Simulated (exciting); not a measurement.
Consider TiOF2, space group P4_2/mmc.

```xyz
8
Lattice="3.8047 0.0000 0.0000 0.0000 3.8047 0.0000 0.0000 0.0000 7.8935" Properties=species:S:1:pos:R:3 pbc="T T T"
Ti    0.0000    0.0000    3.9468
Ti    0.0000    0.0000    0.0000
F     0.0000    0.0000    5.9202
F     0.0000    0.0000    1.9734
F     0.0000    1.9024    0.0000
F     1.9024    0.0000    3.9468
O     0.0000    1.9024    3.9468
O     1.9024    0.0000    0.0000
```

Absorber: atom 7, with 2 Ti at 1.90 Å (linear, site symmetry mmm). Method: exciting, all-electron LAPW+lo, LDA, exchange and screened direct term (singlet BSE), 3×3×2 shifted k points, 49 conduction bands, |G+q| up to 3 bohr⁻¹, full RPA screening with nempty = 81, Lorentzian half width 0.45 eV.

Q: Predict the O K near-edge structure at this level.

Bound core exciton? Yes on this mesh: the first bright state (over 5 % of the brightest) lies at -1.36 eV from the Kohn–Sham onset and at -1.52 eV from the lowest bare transition of its own mesh. Maxima (height): -0.9 eV (1.00), 1.3 eV (0.33), 2.7 eV (0.26), 5.9 eV (0.22), 9.2 eV (0.29), 12.3 eV (0.48) and 22.5 eV (0.24).

Energy from the Kohn–Sham onset, core level to the lowest empty state found on the meshes used; Im ε in relative units:

```
E (eV)  Im ε
  -5.0  0.02
  -4.5  0.02
  -4.0  0.03
  -3.5  0.04
  -3.0  0.06
  -2.5  0.11
  -2.0  0.21
  -1.5  0.52
  -1.0  0.95
  -0.5  0.67
   0.0  0.38
   0.5  0.36
   1.0  0.32
   1.5  0.32
   2.0  0.27
   2.5  0.25
   3.0  0.22
   3.5  0.16
   4.0  0.13
   4.5  0.12
   5.0  0.13
   5.5  0.19
   6.0  0.22
   6.5  0.20
   7.0  0.19
   7.5  0.14
   8.0  0.16
   8.5  0.19
   9.0  0.27
   9.5  0.28
  10.0  0.25
  10.5  0.21
  11.0  0.23
  11.5  0.29
  12.0  0.41
  12.5  0.46
  13.0  0.42
  13.5  0.40
  14.0  0.33
  14.5  0.25
  15.0  0.19
  15.5  0.16
  16.0  0.14
  16.5  0.10
  17.0  0.11
  17.5  0.13
  18.0  0.14
  18.5  0.12
  19.0  0.11
  19.5  0.10
  20.0  0.09
  20.5  0.10
  21.0  0.12
  21.5  0.16
  22.0  0.20
  22.5  0.23
  23.0  0.20
  23.5  0.21
  24.0  0.17
  24.5  0.11
```

With 18 k points the binding energies are rough, and fine structure above the first lines is partly noise of the mesh. The kernel cutoff is low for a compact core orbital, so the effect of exchange is a lower bound. The zero comes from the unshifted 4×4×2 ground-state mesh; it is exact only where the band minimum lies on that mesh. The structure is a Materials Project entry, computed there, and may be a hypothetical form.

Wall times in the study that this comes from, which may hold more runs than are used here (exciting, LDA, LAPW, TiOF2, 8 atoms), all on 4 MPI ranks of Intel Xeon at 2.70GHz, shared host:

| run | k-mesh | empty bands | runs | wall time |
| --- | --- | --- | --- | --- |
| SCF | 4×4×2 | – | 2 | 3.9 to 4.2 min each |
| core-level BSE | 3×3×2 | 49 | 1 | 18 min |

Each time is that of one step. Some steps read the files of earlier runs, which need not all be listed here.

[Banner, clock and machine lines of the logs are left out without a mark of their own.]

[Logs are printed without paths, hosts, clocks, repeated set-up lines and the standing remarks that a program may print on its own settings, such as how far it seeks lower states.]

[Hosts, paths, dates, database ids (printed as entryN), source tags and the programs' standing remarks are cut or masked in the printed files.]
